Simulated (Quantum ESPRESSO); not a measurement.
# Bands by layer and vacuum level of monolayer T-TaS2, strain -2 %, part 2 of 3

How far below the vacuum do the levels of monolayer T-TaS2, strain -2 % lie, and where along the normal do they sit? The plain 1×1 cell leaves out the charge-density wave that the real sheet forms. Spin–orbit coupling is left out of the bands unless a step names it.

Quantum ESPRESSO 7.5; DFT, PBEsol, plane waves, ultrasoft GBRV pseudopotentials, scalar-relativistic.

So far: Starting point; Self-consistent run; Planar potential and vacuum level.

## Step 4: Bands by layer

The bands are solved at chosen points on the fixed potential, and their plane-wave coefficients give each state's share by layer.

bands.in reads:

```
&control
  calculation = 'bands'
  prefix = 'pes'
  outdir = './tmp'
  pseudo_dir = './pp'
  verbosity = 'high'
/
&system
  ibrav = 0
  nat = 3
  ntyp = 2
  ecutwfc = 40.0
  ecutrho = 200.0
  occupations = 'smearing'
  nbnd = 21
  smearing = 'fd'
  degauss = 0.00147
  nspin = 2
  starting_magnetization(2) = -0.046
/
&electrons
  conv_thr = 1.8e-08
  mixing_beta = 0.3
  electron_maxstep = 120
  mixing_mode = 'local-TF'
  diago_full_acc = .true.
/
ATOMIC_SPECIES
S 32.0600 s_pbesol_v1.4.uspp.F.UPF
Ta 180.9479 ta_pbesol_v1.uspp.F.UPF
CELL_PARAMETERS angstrom
 3.283000050 0.000000000 0.000000000
 -1.641500030 2.843160120 0.000000000
 0.000000000 0.000000000 17.929999740
ATOMIC_POSITIONS crystal
S 0.333333330 0.666666670 0.586338310
Ta 0.000000000 0.000000000 0.500000000
S 0.666666670 0.333333330 0.413661690
K_POINTS crystal
48
 0.33333333 0.33333333 0.00000000 1
 0.31666667 0.31666667 0.00000000 1
 0.30000000 0.30000000 0.00000000 1
 0.28333333 0.28333333 0.00000000 1
 0.26666667 0.26666667 0.00000000 1
 0.25000000 0.25000000 0.00000000 1
 ! [... 40 more points ...]
 0.36666667 0.26666667 0.00000000 1
 0.35000000 0.30000000 0.00000000 1
```

Command:

```sh
$ OMP_NUM_THREADS=1 mpirun -n 8 pw.x -nk 8 -in bands.in > bands.out
```

Log:

```text
[banner, memory and clock lines left out]
Program PWSCF v.7.5 starts

          URL

     Atomic positions and unit cell read from directory:
     ./tmp/pes.save/

     Message from routine setup:
     using ibrav=0 with symmetry is DISCOURAGED, use correct ibrav instead

     G-vector sticks info

     bravais-lattice index     =            0
     lattice parameter (alat)  =       6.2040  a.u.
     unit-cell volume          =    1129.4034 (a.u.)^3
     number of atoms/cell      =            3
     number of atomic types    =            2
     number of electrons       =        25.00
     number of Kohn-Sham states=           21
     kinetic-energy cutoff     =      40.0000  Ry
     charge density cutoff     =     200.0000  Ry
     Exchange-correlation= SLA  PW   PSX  PSC
                           (   1   4  10   8   0   0   0)

     celldm(1)=   6.203971  celldm(2)=   0.000000  celldm(3)=   0.000000
     celldm(4)=   0.000000  celldm(5)=   0.000000  celldm(6)=   0.000000

     crystal axes: (cart. coord. in units of alat)
               a(1) = (   1.000000   0.000000   0.000000 )
               a(2) = (  -0.500000   0.866025   0.000000 )
               a(3) = (   0.000000   0.000000   5.461468 )

     reciprocal axes: (cart. coord. in units 2 pi/alat)
               b(1) = (  1.000000  0.577351 -0.000000 )
               b(2) = (  0.000000  1.154701  0.000000 )
               b(3) = (  0.000000 -0.000000  0.183101 )

     PseudoPot. # 1 for S  read from file:
     ./pp/s_pbesol_v1.4.uspp.F.UPF
     Pseudo is Ultrasoft + core correction, Zval =  6.0
     Generated by new atomic code, or converted to UPF format
     Using radial grid of  907 points,  6 beta functions with:
                l(1) =   0
                l(2) =   0
                l(3) =   1
                l(4) =   1
                l(5) =   2
                l(6) =   2
     Q(r) pseudized with  8 coefficients,  rinner =    1.300   1.300   1.300
                                                       1.300   1.300

     PseudoPot. # 2 for Ta read from file:
     ./pp/ta_pbesol_v1.uspp.F.UPF
     Pseudo is Ultrasoft + core correction, Zval = 13.0
     Generated by new atomic code, or converted to UPF format
     Using radial grid of  921 points,  7 beta functions with:
                l(1) =   0
                l(2) =   0
                l(3) =   1
                l(4) =   1
                l(5) =   2
                l(6) =   2
                l(7) =   3
     Q(r) pseudized with  6 coefficients,  rinner =    1.300   1.300   1.300
                                                       1.300   1.300   1.300
                                                       1.300

     atomic species   valence    mass     pseudopotential
     S                 6.00    32.06000     S ( 1.00)
     Ta               13.00   180.94790     Ta( 1.00)

     Starting magnetic structure
     atomic species   magnetization
     S               0.000
     Ta             -0.046

     12 Sym. Ops., with inversion, found

                                    s                        frac. trans.

      isym =  1     identity

 cryst.   s( 1) = (     1          0          0      )
                  (     0          1          0      )
                  (     0          0          1      )

 cart.    s( 1) = (  1.0000000  0.0000000  0.0000000 )
                  (  0.0000000  1.0000000  0.0000000 )
                  (  0.0000000  0.0000000  1.0000000 )

      isym =  2     180 deg rotation - cart. axis [1,0,0]

 cryst.   s( 2) = (     1          0          0      )
                  (    -1         -1          0      )
                  (     0          0         -1      )

 cart.    s( 2) = (  1.0000000  0.0000000  0.0000000 )
                  (  0.0000000 -1.0000000  0.0000000 )
                  (  0.0000000  0.0000000 -1.0000000 )

      isym =  3     120 deg rotation - cryst. axis [0,0,1]

 cryst.   s( 3) = (     0          1          0      )
                  (    -1         -1          0      )
                  (     0          0          1      )

 cart.    s( 3) = ( -0.5000000 -0.8660258  0.0000000 )
                  (  0.8660250 -0.5000000  0.0000000 )
                  (  0.0000000  0.0000000  1.0000000 )

      isym =  4     120 deg rotation - cryst. axis [0,0,-1]

 cryst.   s( 4) = (    -1         -1          0      )
                  (     1          0          0      )
                  (     0          0          1      )

 cart.    s( 4) = ( -0.5000000  0.8660258  0.0000000 )
                  ( -0.8660250 -0.5000000  0.0000000 )
                  (  0.0000000  0.0000000  1.0000000 )

      isym =  5     180 deg rotation - cryst. axis [0,1,0]

 cryst.   s( 5) = (    -1         -1          0      )
[...]
cart.    s( 5) = ( -0.5000000 -0.8660258  0.0000000 )
[...]
isym =  6     180 deg rotation - cryst. axis [1,1,0]

 cryst.   s( 6) = (     0          1          0      )
[...]
cart.    s( 6) = ( -0.5000000  0.8660258  0.0000000 )
[...]
isym =  7     inversion

 cryst.   s( 7) = (    -1          0          0      )
[...]
cart.    s( 7) = ( -1.0000000 -0.0000000  0.0000000 )
[...]
isym =  8     inv. 180 deg rotation - cart. axis [1,0,0]

 cryst.   s( 8) = (    -1          0          0      )
[...]
cart.    s( 8) = ( -1.0000000 -0.0000000  0.0000000 )
[...]
isym =  9     inv. 120 deg rotation - cryst. axis [0,0,1]

 cryst.   s( 9) = (     0         -1          0      )
[...]
cart.    s( 9) = (  0.5000000  0.8660258  0.0000000 )
[...]
isym = 10     inv. 120 deg rotation - cryst. axis [0,0,-1]

 cryst.   s(10) = (     1          1          0      )
[...]
cart.    s(10) = (  0.5000000 -0.8660258  0.0000000 )
[...]
isym = 11     inv. 180 deg rotation - cryst. axis [0,1,0]

 cryst.   s(11) = (     1          1          0      )
                  (     0         -1          0      )
                  (     0          0          1      )

 cart.    s(11) = (  0.5000000  0.8660258  0.0000000 )
                  (  0.8660250 -0.5000000  0.0000000 )
                  (  0.0000000  0.0000000  1.0000000 )

      isym = 12     inv. 180 deg rotation - cryst. axis [1,1,0]

 cryst.   s(12) = (     0         -1          0      )
                  (    -1          0          0      )
                  (     0          0          1      )

 cart.    s(12) = (  0.5000000 -0.8660258  0.0000000 )
                  ( -0.8660250 -0.5000000  0.0000000 )
                  (  0.0000000  0.0000000  1.0000000 )

[...]
k(   13) = (   0.1333333   0.2309402   0.0000000), wk =   0.0208333
        k(   14) = (   0.1166667   0.2020727   0.0000000), wk =   0.0208333
        k(   15) = (   0.1000000   0.1732052   0.0000000), wk =   0.0208333
        k(   16) = (   0.0833333   0.1443376   0.0000000), wk =   0.0208333
[...]
cryst. coord.
[...]
k(   41) = (   0.4666667   0.0666667   0.0000000), wk =   0.0208333
        k(   42) = (   0.4500000   0.1000000   0.0000000), wk =   0.0208333
        k(   43) = (   0.4333333   0.1333333   0.0000000), wk =   0.0208333
        k(   44) = (   0.4166667   0.1666667   0.0000000), wk =   0.0208333
        k(   45) = (   0.4000000   0.2000000   0.0000000), wk =   0.0208333
        k(   46) = (   0.3833333   0.2333333   0.0000000), wk =   0.0208333
        k(   47) = (   0.3666667   0.2666667   0.0000000), wk =   0.0208333
        k(   48) = (   0.3500000   0.3000000   0.0000000), wk =   0.0208333

     Dense  grid:    53685 G-vectors     FFT dimensions: (  27,  27, 160)

     Smooth grid:    38633 G-vectors     FFT dimensions: (  25,  25, 144)

     Dynamical RAM for                 wfc:       1.55 MB

     Dynamical RAM for     wfc (w. buffer):       1.55 MB

     Dynamical RAM for           str. fact:       1.64 MB

     Dynamical RAM for           local pot:       0.00 MB

     Dynamical RAM for          nlocal pot:       4.49 MB

     Dynamical RAM for                qrad:       4.24 MB

     Dynamical RAM for          rho,v,vnew:      10.25 MB

     Dynamical RAM for           G-vectors:       3.37 MB

     Dynamical RAM for          h,s,v(r/c):       0.08 MB

     Dynamical RAM for          <psi|beta>:       0.02 MB

     Dynamical RAM for                 psi:       3.09 MB

     Dynamical RAM for                hpsi:       3.09 MB

     Dynamical RAM for                spsi:       3.09 MB

     Dynamical RAM for      wfcinit/wfcrot:       3.10 MB

     Dynamical RAM for           addusdens:      37.78 MB

     Generating pointlists ...
     new r_m :   0.3075 (alat units)  1.9077 (a.u.) for type    1
     new r_m :   0.3075 (alat units)  1.9077 (a.u.) for type    2

     The potential is recalculated from file :
     ./tmp/pes.save/charge-density

     negative rho (up, down):  4.901E-02 4.901E-02
     Starting wfcs are   21 randomized atomic wfcs

     Band Structure Calculation
     Davidson diagonalization with overlap

     Computing kpt #:     1  of    12 on this pool

     Computing kpt #:     2  of    12 on this pool

     Computing kpt #:     3  of    12 on this pool

     Computing kpt #:     4  of    12 on this pool

     Computing kpt #:     5  of    12 on this pool

     Computing kpt #:     6  of    12 on this pool

     Computing kpt #:     7  of    12 on this pool

     Computing kpt #:     8  of    12 on this pool

     Computing kpt #:     9  of    12 on this pool

     Computing kpt #:    10  of    12 on this pool

     Computing kpt #:    11  of    12 on this pool

     Computing kpt #:    12  of    12 on this pool

     ethr =  7.20E-11,  avg # of iterations = 58.1

     End of band structure calculation

 ------ SPIN UP ------------

          k = 0.3333 0.5774 0.0000 (  4788 PWs)   bands (ev):

   -68.3781 -35.0509 -35.0509 -34.7996 -12.4889 -12.4889  -5.3067  -5.1591
    -5.1591  -3.4032  -3.4032  -3.2775   1.9215   1.9215   1.9531   4.8633
     4.8633   6.6353   8.7460   8.9712   8.9712

          k = 0.3167 0.5485 0.0000 (  4804 PWs)   bands (ev):

   -68.3781 -35.0681 -35.0320 -34.8000 -12.5344 -12.4567  -5.4638  -5.1592
    -4.9626  -3.5124  -3.3723  -3.2002   1.7433   1.7695   2.3085   4.5911
     5.1332   6.6507   8.5234   8.7698   9.2913

          k = 0.3000 0.5196 0.0000 (  4804 PWs)   bands (ev):

   -68.3784 -35.0812 -35.0127 -34.8010 -12.5814 -12.4532  -5.6144  -5.1481
    -4.7047  -3.6307  -3.3806  -3.0751   1.5732   1.6316   2.6837   4.3201
     5.4026   6.6883   8.2411   8.4746   9.5471

          k = 0.2833 0.4907 0.0000 (  4814 PWs)   bands (ev):

   -68.3788 -35.0900 -34.9932 -34.8027 -12.6288 -12.4832  -5.6988  -5.1320
    -4.4438  -3.7168  -3.4329  -2.9323   1.4272   1.5080   3.0339   4.0761
     5.6443   6.7421   7.9850   8.1498   9.1072

          k = 0.2667 0.4619 0.0000 (  4800 PWs)   bands (ev):

   -68.3794 -35.0936 -34.9737 -34.8052 -12.6758 -12.5488  -5.7113  -5.1175
    -4.1900  -3.7573  -3.5271  -2.7757   1.2968   1.3982   3.3156   3.8853
     5.8191   6.8124   7.7841   7.8550   8.6721

          k = 0.2500 0.4330 0.0000 (  4816 PWs)   bands (ev):

   -68.3802 -35.0923 -34.9548 -34.8085 -12.7217 -12.6489  -5.6520  -5.1086
    -3.9654  -3.7442  -3.6426  -2.6080   1.1708   1.3012   3.4616   3.7827
     5.8792   6.8997   7.6294   7.6610   8.2928

          k = 0.2333 0.4041 0.0000 (  4812 PWs)   bands (ev):

   -68.3812 -35.0855 -34.9361 -34.8127 -12.7800 -12.7659  -5.5248  -5.1043
    -3.9223  -3.6760  -3.6259  -2.4326   1.0413   1.2173   3.4622   3.7492
     5.8015   6.9860   7.4555   7.5920   8.0248

          k = 0.2167 0.3753 0.0000 (  4822 PWs)   bands (ev):

   -68.3824 -35.0735 -34.9185 -34.8175 -12.9362 -12.8082  -5.3373  -5.0987
    -4.0892  -3.5571  -3.4452  -2.2543   0.9077   1.1471   3.4095   3.6896
     5.6111   6.9917   7.3030   7.4847   7.8860

          k = 0.2000 0.3464 0.0000 (  4812 PWs)   bands (ev):

[...]
5.3531   6.7843   7.2758   7.3135   7.7042

          k = 0.1833 0.3175 0.0000 (  4824 PWs)   bands (ev):

[...]
5.0626   6.4939   6.9964   7.4170   7.4548

          k = 0.1667 0.2887 0.0000 (  4844 PWs)   bands (ev):

[...]
4.7638   6.2031   6.6944   7.1899   7.5552

          k = 0.1500 0.2598 0.0000 (  4822 PWs)   bands (ev):

[...]
4.4767   5.9296   6.3970   6.9353   7.6981

          k = 0.1333 0.2309 0.0000 (  4822 PWs)   bands (ev):

[...]
4.2209   5.6789   6.1173   6.6953   7.8137

          k = 0.1167 0.2021 0.0000 (  4823 PWs)   bands (ev):

[...]
4.0357   5.4530   5.8618   6.4708   7.7556

          k = 0.1000 0.1732 0.0000 (  4807 PWs)   bands (ev):

[...]
4.1375   5.2523   5.6333   6.2606   7.4350

          k = 0.0833 0.1443 0.0000 (  4805 PWs)   bands (ev):

[...]
4.2293   5.0768   5.4337   6.0632   7.0994

[...]
------ SPIN DOWN ----------

[...]
k = 0.4667 0.3464 0.0000 (  4834 PWs)   bands (ev):

[...]
5.0613   5.4220   6.8360   7.6629   8.6900

          k = 0.4500 0.3753 0.0000 (  4824 PWs)   bands (ev):

[...]
5.1597   5.7419   6.9317   8.0272   8.7820

          k = 0.4333 0.4041 0.0000 (  4824 PWs)   bands (ev):

[...]
5.2625   6.1267   7.0268   8.4498   8.6829

          k = 0.4167 0.4330 0.0000 (  4828 PWs)   bands (ev):

[...]
5.3474   6.5549   7.0610   8.5998   8.8877

          k = 0.4000 0.4619 0.0000 (  4808 PWs)   bands (ev):

   -68.3787 -35.1166 -34.9633 -34.8027 -12.7724 -12.3380  -6.1369  -5.0030
    -4.0935  -3.6288  -3.5385  -2.7492   0.6045   2.5796   2.8993   4.1876
     5.3939   6.9919   7.0106   8.6565   9.1782

          k = 0.3833 0.4907 0.0000 (  4808 PWs)   bands (ev):

   -68.3784 -35.1022 -34.9860 -34.8015 -12.6919 -12.3695  -5.9392  -5.0636
    -4.3298  -3.5911  -3.5840  -2.8762   0.9081   2.4251   2.6544   4.2545
     5.3803   6.8575   7.4808   8.8074   9.3164

          k = 0.3667 0.5196 0.0000 (  4820 PWs)   bands (ev):

   -68.3782 -35.0863 -35.0090 -34.8005 -12.6135 -12.4056  -5.7219  -5.1117
    -4.6469  -3.5360  -3.5208  -3.0234   1.2296   2.2564   2.4058   4.4036
     5.2859   6.7313   7.9540   8.9605   9.3082

          k = 0.3500 0.5485 0.0000 (  4810 PWs)   bands (ev):

   -68.3780 -35.0690 -35.0309 -34.7997 -12.5435 -12.4456  -5.4911  -5.1438
    -4.9518  -3.4631  -3.4445  -3.1765   1.5714   2.0856   2.1652   4.6136
     5.1062   6.6567   8.4147   9.0333   9.1296

     XML data file, pseudopotentials, collected wavefunctions

                                        0.00s GPU  (     669 calls)
```

Elapsed: 22 s, on 8 MPI ranks of Arm Neoverse V1, shared host.

A(k,E), total, spin up over k along the path and E. Zero: Fermi level.

Ten even steps from '_' (0.0 eV⁻¹) to '@' (4.3 eV⁻¹), each cell a mean:
```
++..________--..__..==##@@%%++--::----**==....::----..__::++
__..--....__..++****++==::====--::::--________..__..::--..__
____::++**==::________________::::..______..--------..______
__..::____::::__________________________--++--------==--____
::::________..--__________________..--**--__________..==**::
%%++..__________--::__________..==**--__________________..%%
__::****==--------====______==**::______________________::__
________::====------++@@%%@@++..______________________--____
______________........::==::::----..______________..::______
______________________++****::____::--::..______::::________
__________________..++..__..==--..____..--------..__________
____________::------::______..::==++==----------..__________
________::--....==++--::..::--==..::----..______::..________
__..----..__--++--____..--..____::______::--------++==--..__
@@##--..==**--..------==++==----==++------::::......----**@@
..--++@@++__..--__..----..----..__....__::--------==++**--..
__..--....----..::--..________::--..--==::..::==--::..::::__
**++----==****++..________________----------------------==**
====------____..--..__________..--------..______________--==
__________________::----------::________::::________::--..__
__________________________________________..--------..______
____________________________________________________________
```
Columns: k along the path (Å⁻¹) from 0 to 3.02; rows upwards: E (eV) from -7.7 to 4.59.

A(k,E), total, spin dn over k along the path and E. Zero: Fermi level.

Ten even steps from '_' (0.0 eV⁻¹) to '@' (4.3 eV⁻¹), each cell a mean:
```
++..________--..__..==##@@%%++--::----**==....::----..__::++
__..--....__..++****++==::====--::::--________..__..::--..__
____::++**==::________________::::..______..--------..______
__..::____::::__________________________--++--------==--____
::::________..--__________________..--**--__________..==**::
%%++..__________--::__________..==**--__________________..%%
__::****==--------====______==**::______________________::__
________::====------++@@%%@@++..______________________--____
______________........::==::::----..______________..::______
______________________++****::____::--::..______::::________
__________________..++..__..==--..____..--------..__________
____________::------::______..::==++==----------..__________
________::--....==++--::..::--==..::----..______::..________
__..----..__--++--____..--..____::______::--------++==--..__
@@##--..==**--..------==++==----==++------::::......----**@@
..--++@@++__..--__..----..----..__....__::--------==++**--..
__..--....----..::--..________::--..--==::..::==--::..::::__
**++----==****++..________________----------------------==**
====------____..--..__________..--------..______________--==
__________________::----------::________::::________::--..__
__________________________________________..--------..______
____________________________________________________________
```
Columns: k along the path (Å⁻¹) from 0 to 3.02; rows upwards: E (eV) from -7.7 to 4.59.

(Continued in part 3 of 3.)

[Logs are printed without paths, hosts, clocks, repeated set-up lines and the standing remarks that a program may print on its own settings, such as how far it seeks lower states.]

[Hosts, paths, dates, database ids (printed as entryN), source tags and the programs' standing remarks are cut or masked in the printed files.]

[Maps of the electrostatic potential energy from the unnamed code leave out the sawtooth potential of an applied field or a dipole correction, so their vacuum need not be flat; work functions include it.]
